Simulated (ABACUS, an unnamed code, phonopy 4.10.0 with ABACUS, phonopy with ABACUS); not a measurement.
# CsPbBr3 (Pm-3m): converging finite-displacement phonons

Which setting is enough for the force constants of CsPbBr3 (Pm-3m)?

Main program and level: ABACUS 3.10.1; DFT LDA, scalar-relativistic, plane waves, PseudoDojo norm-conserving pseudopotentials (first level).

This is a report of a sequence of runs, with most program output left out.

**1. Starting point**

Symmetry: Pm-3m, No. 221, cubic system. The conventional cell has a = 5.870 Å, b = 5.870 Å, c = 5.870 Å, α = 90.00°, β = 90.00°, γ = 90.00°. Nearest to Cs lie 12 Br at 4.15 Å. Nearest to Pb lie 6 Br at 2.94 Å. Nearest to Br lie 2 Pb at 2.94 Å and 4 Cs at 4.15 Å. Farther neighbours and most contacts between anions are not listed.

**2. A first look**

A cheap run with smearing and empty bands tells whether the crystal has a gap, which sets the smearing width and the k meshes later on.

This step: DFT LDA, scalar-relativistic, plane waves, PAW; PAW set soft_1 (unnamed code).

Input file input.yaml:

```yaml
crystal:
  lattice:
    - [5.87, 0.0, 0.0]
    - [0.0, 5.87, 0.0]
    - [0.0, 0.0, 5.87]
  atoms:
    - { symbol: Cs, position: [0.0, 0.0, 0.0] }
    - { symbol: Pb, position: [0.5, 0.5, 0.5] }
    - { symbol: Br, position: [0.0, 0.5, 0.5] }
    - { symbol: Br, position: [0.5, 0.0, 0.5] }
    - { symbol: Br, position: [0.5, 0.5, 0.0] }
kpoints:
  mp_grid: { grid: [4, 4, 4] }
hamiltonian:
  xc: lda
  pseudopotentials: { kind: paw, paw: { folder: soft_1 }, xc_functional: pbe }
scf:
  occupations: { method: gaussian, width: 0.1 }
output:
  forces: true
  stress: true
  eigenvalues: true
```

Launch:

```console
$ dft run input.yaml --threads 2 --pin off --max-ram 5120MiB --backend cpu --events-out ev --progress --plain --runs-dir out
```

Elapsed: 1.5 s, on 2 threads of Intel Xeon Platinum 8488C (Sapphire Rapids), shared host; peak memory 0.53 GiB; 2.8 s of CPU time.

Worked out from the results:

```yaml
pressure: -1.049 GPa
gap_on_the_k_mesh: 1.387 eV
volume_per_atom: 40.45 Å³
```

A gap of 1.4 eV opens on this mesh, so the crystal is taken as an insulator; the start stands at -1.0 GPa.

**3. The level's own cell, ABACUS LDA**

A level has its own equilibrium cell, which is sought here. Plane waves with PseudoDojo NC potentials: the basis doesn't move with the atoms and converges with the cutoff.

This step: DFT LDA, scalar-relativistic, plane waves, PseudoDojo norm-conserving pseudopotentials (ABACUS 3.10.1).

Input file relax.py:

```python
import os
import numpy as np
from ase.io import read, write
import re
import subprocess
from ase.calculators.calculator import Calculator, all_changes
from ase.data import atomic_masses, atomic_numbers
from ase.units import Bohr, GPa
from ase.constraints import FixSymmetry
from ase.optimize import BFGS
from ase.filters import FrechetCellFilter

INPUT = """INPUT_PARAMETERS
calculation scf
basis_type pw
dft_functional lda
ecutwfc 58.0
pseudo_dir ../pseudo
smearing_method gauss
smearing_sigma 0.002
scf_thr 1e-10
scf_nmax 200
mixing_type broyden
mixing_beta 0.5
symmetry 1
cal_force 1
cal_stress 1
"""
KPT = "K_POINTS\n0\nGamma\n4 4 4 0 0 0\n"


class Abacus(Calculator):
    implemented_properties = ['energy', 'free_energy', 'forces', 'stress']

    def calculate(self, atoms=None, properties=None, system_changes=all_changes):
        super().calculate(atoms, properties, system_changes)
        a, d = self.atoms, self.directory
        elements = list(dict.fromkeys(a.symbols))
        stru = 'ATOMIC_SPECIES\n' + ''.join(f'{e} {atomic_masses[atomic_numbers[e]]:.4f} {e}.upf\n' for e in elements)
        stru += f'\nLATTICE_CONSTANT\n{1 / Bohr:.10f}\n\nLATTICE_VECTORS\n' + ''.join('%.10f %.10f %.10f\n' % tuple(v) for v in a.cell)
        stru += '\nATOMIC_POSITIONS\nDirect\n'
        for e in elements:
            x = a.get_scaled_positions(wrap=False)[a.symbols == e]
            stru += f'\n{e}\n0.0\n{len(x)}\n' + ''.join('%.10f %.10f %.10f 1 1 1\n' % tuple(v) for v in x)
        os.makedirs(d, exist_ok=True)
        for name, text in (('INPUT', INPUT), ('KPT', KPT), ('STRU', stru)):
            open(f'{d}/{name}', 'w').write(text)
        subprocess.run('abacus > abacus.out', shell=True, cwd=d, check=True)
        log = open(f'{d}/OUT.ABACUS/running_scf.log').read()
        if 'convergence has not been achieved' in log:
            raise RuntimeError('SCF not converged')
        rows = lambda head, n, k: np.array([l.split()[-3:] for l in log.split(head)[-1].split('\n') if len(l.split()) == k and re.search(r'\d\.\d', l)][:n], float)
        self.results['energy'] = self.results['free_energy'] = float(re.findall(r'!FINAL_ETOT_IS\s+(\S+)', log)[-1])
        self.results['forces'] = rows('TOTAL-FORCE (eV/Angstrom)', len(a), 4)
        if 'TOTAL-STRESS' in log:
            self.results['stress'] = -rows('TOTAL-STRESS (KBAR)', 3, 3).flat[[0, 4, 8, 5, 2, 1]] * 0.1 * GPa


def calculator(label):
    return Abacus(directory=label)

atoms = read('POSCAR')
atoms.set_constraint(FixSymmetry(atoms, symprec=1e-3))
atoms.calc = calculator('relax')
opt = BFGS(FrechetCellFilter(atoms), trajectory='relax.traj')
if not opt.run(fmax=0.002, steps=80):
    raise RuntimeError('relaxation not converged')
print('cell', atoms.cell.cellpar().round(4), 'volume per atom', round(atoms.get_volume() / len(atoms), 4))
```

Input file POSCAR:

```
Cs Pb Br
 1.0000000000000000
     5.8700000000000001    0.0000000000000000    0.0000000000000000
     0.0000000000000000    5.8700000000000001    0.0000000000000000
     0.0000000000000000    0.0000000000000000    5.8700000000000001
 Cs  Pb  Br 
   1   1   3
Direct
  0.0000000000000000  0.0000000000000000  0.0000000000000000
  0.5000000000000000  0.5000000000000000  0.5000000000000000
  0.0000000000000000  0.5000000000000000  0.5000000000000000
  0.5000000000000000  0.0000000000000000  0.5000000000000000
  0.5000000000000000  0.5000000000000000  0.0000000000000000
```

Launch:

```console
$ OMP_NUM_THREADS=2 python relax.py
```

The run was cut off at its time limit.

No relaxed cell came of it, so the runs below take the starting cell.

**4. Displaced cells, shift 0.001 Å**

At the zone centre all cells move alike, so single atoms of the unit cell are moved, by 0.001 Å along the few directions that symmetry leaves unlike. No relaxation ended before, so this is the starting cell.

forces.py, as its differences from relax.py of step 3:

```diff
@@ -8,5 +8,3 @@
 from ase.units import Bohr, GPa
-from ase.constraints import FixSymmetry
-from ase.optimize import BFGS
-from ase.filters import FrechetCellFilter
+from glob import glob
 
@@ -16,3 +14,3 @@
 dft_functional lda
-ecutwfc 58.0
+ecutwfc 48.0
 pseudo_dir ../pseudo
@@ -26,3 +24,3 @@
 cal_force 1
-cal_stress 1
+cal_stress 0
 """
@@ -61,8 +59,8 @@
 
-atoms = read('POSCAR')
-atoms.set_constraint(FixSymmetry(atoms, symprec=1e-3))
-atoms.calc = calculator('relax')
-opt = BFGS(FrechetCellFilter(atoms), trajectory='relax.traj')
-if not opt.run(fmax=0.002, steps=80):
-    raise RuntimeError('relaxation not converged')
-print('cell', atoms.cell.cellpar().round(4), 'volume per atom', round(atoms.get_volume() / len(atoms), 4))
+forces = []
+for name in sorted(glob('POSCAR-*')):
+    atoms = read(name, format='vasp')
+    atoms.calc = calculator(name.replace('POSCAR', 'disp'))
+    forces.append(atoms.get_forces())
+    print(name, 'energy', round(atoms.get_potential_energy(), 6), 'eV  largest force', round(float(abs(forces[-1]).max()), 5), 'eV/A', flush=True)
+np.save('forces.npy', np.array(forces))
```

POSCAR is that of step 3.

Input file displace.py:

```python
import phonopy
from phonopy.interface.calculator import read_crystal_structure, write_supercells_with_displacements

cell, info = read_crystal_structure('POSCAR', interface_mode='vasp')
ph = phonopy.Phonopy(cell, supercell_matrix=[1, 1, 1], primitive_matrix='P')
ph.generate_displacements(distance=0.001)
write_supercells_with_displacements('vasp', ph.supercell, ph.supercells_with_displacements)
ph.save('phonopy_disp.yaml')
print(len(ph.supercells_with_displacements), 'displaced supercells of', len(ph.supercell), 'atoms')
```

Launch:

```console
$ python displace.py
$ OMP_NUM_THREADS=2 python forces.py
```

Numbers from this step:

- net force left over, by displaced cell: 0, 0, 0 eV/Å

The largest force components lie between 1.7e-4 and 0.0017 eV/Å; forces this small want a tight SCF.

**5. From forces to phonons, shift 0.001 Å**

Forces over shifts give the constants, symmetry fills in the rest, and the drift of the forces is removed so that the acoustic modes vanish at Γ.

Input file phonons.py:

```python
import numpy as np
import phonopy

ph = phonopy.load('phonopy_disp.yaml', produce_fc=False, is_nac=False)
f = np.load('forces.npy')
ph.forces = f - f.mean(axis=1, keepdims=True)
ph.produce_force_constants()
ph.symmetrize_force_constants()
ph.run_qpoints([[0, 0, 0]])
print('THz', np.round(ph.qpoints.frequencies[0], 3))
ph.set_irreps([0, 0, 0], degeneracy_tolerance=0.05)
ph.show_irreps()
```

Launch:

```console
$ python phonons.py
```

Worked out from the results:

| Property | Result |
| --- | --- |
| highest optical zone-centre mode (no LO-TO term) | 91.3 cm⁻¹ |
| lowest optical zone-centre mode | -27.58 cm⁻¹ |

No LO-TO term; unit eigenvectors of the mass-weighted matrix. Modes at Γ, with each element's share of the kinetic energy (negative means imaginary):

```csv
mode,frequency (cm⁻¹),symmetry,Cs %,Pb %,Br %
1,-27.6,T1u,54,0,46
2,-27.6,T1u,54,0,46
3,-27.6,T1u,54,0,46
4,-18.9,T2u,0,0,100
5,-18.9,T2u,0,0,100
6,-18.9,T2u,0,0,100
7,0.0,T1u,23,36,41
8,0.0,T1u,23,36,41
9,0.0,T1u,23,36,41
10,32.1,T1u,23,42,35
11,32.1,T1u,23,42,35
12,32.1,T1u,23,42,35
13,91.3,T1u,0,22,78
14,91.3,T1u,0,22,78
15,91.3,T1u,0,22,78
```

Displacements in mode 1 (-27.6 cm⁻¹), the largest set to 1:
```
Cs1 -0.14  0.94  1.00
Pb2  0.00  0.02  0.02
Br3  0.01 -0.79 -0.84
Br4  0.12 -0.04 -0.84
Br5  0.12 -0.79 -0.04
```

Displacements in mode 13 (91.3 cm⁻¹), the largest set to 1:
```
Cs1  0.00 -0.01 -0.02
Pb2  0.00 -0.13 -0.33
Br3  0.00 -0.02 -0.06
Br4  0.00  0.39 -0.06
Br5  0.00 -0.02  1.00
```

The lowest optical mode at Γ is imaginary, 28i cm⁻¹.

**6. Displaced cells, shift 0.005 Å**

A small shift can drown in the noise of the forces and a large one picks up anharmonic terms, so the shift is scanned. No relaxation ended before, so this is the starting cell.

forces.py is that of step 4.

POSCAR is that of step 4.

displace.py, as its differences from that of step 4:

```diff
@@ -5,3 +5,3 @@
 ph = phonopy.Phonopy(cell, supercell_matrix=[1, 1, 1], primitive_matrix='P')
-ph.generate_displacements(distance=0.001)
+ph.generate_displacements(distance=0.005)
 write_supercells_with_displacements('vasp', ph.supercell, ph.supercells_with_displacements)
```

Launch:

```console
$ python displace.py
$ OMP_NUM_THREADS=2 python forces.py
```

The largest force components lie between 8.9e-4 and 0.0085 eV/Å; forces this small want a tight SCF.

**7. From forces to phonons, shift 0.005 Å**

phonons.py is that of step 5.

Launch:

```console
$ python phonons.py
```

The highest optical mode goes from 91.3 cm⁻¹ in the first run to 91.8 cm⁻¹ in the same cell.

**8. Side by side: ABACUS LDA PseudoDojo 48, shift 0.001 A and ABACUS LDA PseudoDojo 48, shift 0.005 A**

Modes are matched by rank at each shared wavevector, so modes of unlike symmetry can be paired where their order differs.

Numbers from this step:

```yaml
root_mean_square_difference: 1.15 cm⁻¹
largest_difference: 1.43 cm⁻¹
```

Mode numbers are those of the first run; the acoustic modes at Γ are left out. Frequencies side by side, by row:

```csv
q (reciprocal lattice),mode,"ABACUS LDA PseudoDojo 48, shift 0.001 A (cm⁻¹)","ABACUS LDA PseudoDojo 48, shift 0.005 A (cm⁻¹)"
0 0 0,1,-27.58,-28.92
0 0 0,2,-27.58,-28.92
0 0 0,3,-27.58,-28.92
0 0 0,4,-18.88,-17.79
0 0 0,5,-18.88,-17.79
0 0 0,6,-18.88,-17.79
0 0 0,10,32.1,30.67
0 0 0,11,32.1,30.67
0 0 0,12,32.1,30.67
0 0 0,13,91.3,91.81
0 0 0,14,91.3,91.81
0 0 0,15,91.3,91.81
```

The largest difference on the solved modes is 1.43 cm⁻¹, 1.6 % of the first level's highest frequency.

**9. Displaced cells, shift 0.05 Å**

No relaxation ended before, so this is the starting cell.

forces.py is that of step 6.

POSCAR is that of step 6.

displace.py, as its differences from that of step 6:

```diff
@@ -5,3 +5,3 @@
 ph = phonopy.Phonopy(cell, supercell_matrix=[1, 1, 1], primitive_matrix='P')
-ph.generate_displacements(distance=0.005)
+ph.generate_displacements(distance=0.05)
 write_supercells_with_displacements('vasp', ph.supercell, ph.supercells_with_displacements)
```

Launch:

```console
$ python displace.py
$ OMP_NUM_THREADS=2 python forces.py
```

The largest force components lie between 0.0089 and 0.088 eV/Å.

**10. From forces to phonons, shift 0.05 Å**

phonons.py is that of step 7.

Launch:

```console
$ python phonons.py
```

The highest optical mode goes from 91.3 cm⁻¹ in the first run to 92.7 cm⁻¹ in the same cell.

**11. Side by side: ABACUS LDA PseudoDojo 48, shift 0.001 A and ABACUS LDA PseudoDojo 48, shift 0.05 A**

Modes are paired by rank here, not by symmetry.

Numbers from this step:

```yaml
root_mean_square_difference: 1.21 cm⁻¹
```

Mode numbers are those of the first run; the acoustic modes at Γ are left out. Frequencies side by side, by row:

```csv
q (reciprocal lattice),mode,"ABACUS LDA PseudoDojo 48, shift 0.001 A (cm⁻¹)","ABACUS LDA PseudoDojo 48, shift 0.05 A (cm⁻¹)"
0 0 0,1,-27.58,-28.98
0 0 0,2,-27.58,-28.98
0 0 0,3,-27.58,-28.98
0 0 0,4,-18.88,-18.01
0 0 0,5,-18.88,-18.01
0 0 0,6,-18.88,-18.01
0 0 0,10,32.1,31.06
0 0 0,11,32.1,31.06
0 0 0,12,32.1,31.06
0 0 0,13,91.3,92.73
0 0 0,14,91.3,92.73
0 0 0,15,91.3,92.73
```

The largest difference on the solved modes is 1.43 cm⁻¹, 1.6 % of the first level's highest frequency.

**12. Forces on displaced atoms, shift 0.1 Å**

forces.py is that of step 9.

POSCAR is that of step 9.

displace.py, as its differences from that of step 9:

```diff
@@ -5,3 +5,3 @@
 ph = phonopy.Phonopy(cell, supercell_matrix=[1, 1, 1], primitive_matrix='P')
-ph.generate_displacements(distance=0.05)
+ph.generate_displacements(distance=0.1)
 write_supercells_with_displacements('vasp', ph.supercell, ph.supercells_with_displacements)
```

Launch:

```console
$ python displace.py
$ OMP_NUM_THREADS=2 python forces.py
```

The largest force components lie between 0.018 and 0.19 eV/Å.

**13. Force constants by phonopy, shift 0.1 Å**

phonons.py is that of step 10.

Launch:

```console
$ python phonons.py
```

The highest optical mode goes from 91 cm⁻¹ in the first run to 95 cm⁻¹ in the same cell.

**14. The two compared: ABACUS LDA PseudoDojo 48, shift 0.001 A and ABACUS LDA PseudoDojo 48, shift 0.1 A**

Worked out from the results:

* root-mean-square difference: 2.1 cm⁻¹
* largest difference: 3.87 cm⁻¹

Optical modes, paired by symmetry label. Frequencies side by side, by row:

```csv
q (reciprocal lattice),mode,"ABACUS LDA PseudoDojo 48, shift 0.001 A (cm⁻¹)","ABACUS LDA PseudoDojo 48, shift 0.1 A (cm⁻¹)"
0 0 0,1,-27.58,-28.64
0 0 0,2,-27.58,-28.64
0 0 0,3,-27.58,-28.64
0 0 0,4,-18.88,-17.7
0 0 0,5,-18.88,-17.7
0 0 0,6,-18.88,-17.7
0 0 0,10,32.1,31.7
0 0 0,11,32.1,31.7
0 0 0,12,32.1,31.7
0 0 0,13,91.3,95.17
0 0 0,14,91.3,95.17
0 0 0,15,91.3,95.17
```

The largest difference on the solved modes is 3.9 cm⁻¹, 4.2 % of the first level's highest frequency, on a mode that goes from 91 to 95 cm⁻¹.

**15. Forces on displaced atoms, shift 0.2 Å**

forces.py is that of step 12.

POSCAR is that of step 12.

displace.py, as its differences from that of step 12:

```diff
@@ -5,3 +5,3 @@
 ph = phonopy.Phonopy(cell, supercell_matrix=[1, 1, 1], primitive_matrix='P')
-ph.generate_displacements(distance=0.1)
+ph.generate_displacements(distance=0.2)
 write_supercells_with_displacements('vasp', ph.supercell, ph.supercells_with_displacements)
```

Launch:

```console
$ python displace.py
$ OMP_NUM_THREADS=2 python forces.py
```

The largest force components lie between 0.034 and 0.52 eV/Å.

**16. From forces to phonons, shift 0.2 Å**

phonons.py is that of step 13.

Launch:

```console
$ python phonons.py
```

The highest optical mode goes from 91 cm⁻¹ in the first run to 104 cm⁻¹ in the same cell.

**17. The two compared: ABACUS LDA PseudoDojo 48, shift 0.001 A and ABACUS LDA PseudoDojo 48, shift 0.2 A**

Numbers from this step:

```yaml
root_mean_square_difference: 6.69 cm⁻¹
largest_difference: 13.13 cm⁻¹
```

Optical modes, paired by symmetry label. Frequencies side by side, by row:

```csv
q (reciprocal lattice),mode,"ABACUS LDA PseudoDojo 48, shift 0.001 A (cm⁻¹)","ABACUS LDA PseudoDojo 48, shift 0.2 A (cm⁻¹)"
0 0 0,1,-27.58,-27.38
0 0 0,2,-27.58,-27.38
0 0 0,3,-27.58,-27.38
0 0 0,4,-18.88,-16.81
0 0 0,5,-18.88,-16.81
0 0 0,6,-18.88,-16.81
0 0 0,10,32.1,33.64
0 0 0,11,32.1,33.64
0 0 0,12,32.1,33.64
0 0 0,13,91.3,104.4
0 0 0,14,91.3,104.4
0 0 0,15,91.3,104.4
```

The largest difference on the solved modes is 13.1 cm⁻¹, 14 % of the first level's highest frequency, on a mode that goes from 91 to 104 cm⁻¹.

**18. The ladder**

Results are set side by side.

Optical modes at the zone centre, no LO-TO term. Levels:

```csv
level,volume (Å³/atom),highest (cm⁻¹),median (cm⁻¹),lowest optical (cm⁻¹),imaginary modes
"ABACUS LDA PseudoDojo 48, shift 0.001 A",40.45,91.3,6.6,-27.6,6
"ABACUS LDA PseudoDojo 48, shift 0.005 A",40.45,91.8,6.4,-28.9,6
"ABACUS LDA PseudoDojo 48, shift 0.05 A",40.45,92.7,6.5,-29,6
"ABACUS LDA PseudoDojo 48, shift 0.1 A",40.45,95.2,7,-28.6,6
"ABACUS LDA PseudoDojo 48, shift 0.2 A",40.45,104.4,8.4,-27.4,6
```

The highest mode spans 91.3 to 104.4 cm⁻¹ over the rows.

**19. What came out**

* highest and lowest optical mode, ABACUS LDA PseudoDojo 48, shift 0.001 A: 91 and -28 cm⁻¹
* highest and lowest optical mode, ABACUS LDA PseudoDojo 48, shift 0.005 A: 92 and -29 cm⁻¹
* highest and lowest optical mode, ABACUS LDA PseudoDojo 48, shift 0.05 A: 93 and -29 cm⁻¹
* highest and lowest optical mode, ABACUS LDA PseudoDojo 48, shift 0.1 A: 95 and -29 cm⁻¹
* highest and lowest optical mode, ABACUS LDA PseudoDojo 48, shift 0.2 A: 104 and -27 cm⁻¹
* highest optical zone-centre mode (no LO-TO term) (first level): 91.3 cm⁻¹

What this shows: No other member stays within 1 cm⁻¹ of the first run. With ABACUS LDA the optical modes of CsPbBr3 at the zone centre run from 28i to 91 cm⁻¹, so the structure is a saddle point at this level. Without the LO-TO term the highest polar mode is the transverse one. The rows at large shifts hold anharmonic terms. Every level has imaginary modes at the zone centre, so this structure is a saddle point. Against the first run, shift 0.005 Å comes nearest (1.4 cm⁻¹ at most) and shift 0.2 Å is farthest (13.1 cm⁻¹). The first run is the reference of this series, not a converged limit; all members share the starting cell, since no relaxation ended. These are harmonic frequencies in the cell as listed, which was not relaxed: anharmonic shifts and linewidths are left out, and soft modes can hang on that cell. Spin-orbit coupling is left out, which can matter for the heavy elements here. The unnamed code's run uses PAW files made for PBE under another functional.

[Host names and launcher messages were left out of these logs when they were recorded.]

[Logs are printed without paths, hosts, clocks, repeated set-up lines and the standing remarks that a program may print on its own settings, such as how far it seeks lower states.]

[Hosts, paths, dates, database ids (printed as entryN), source tags and the programs' standing remarks are cut or masked in the printed files.]
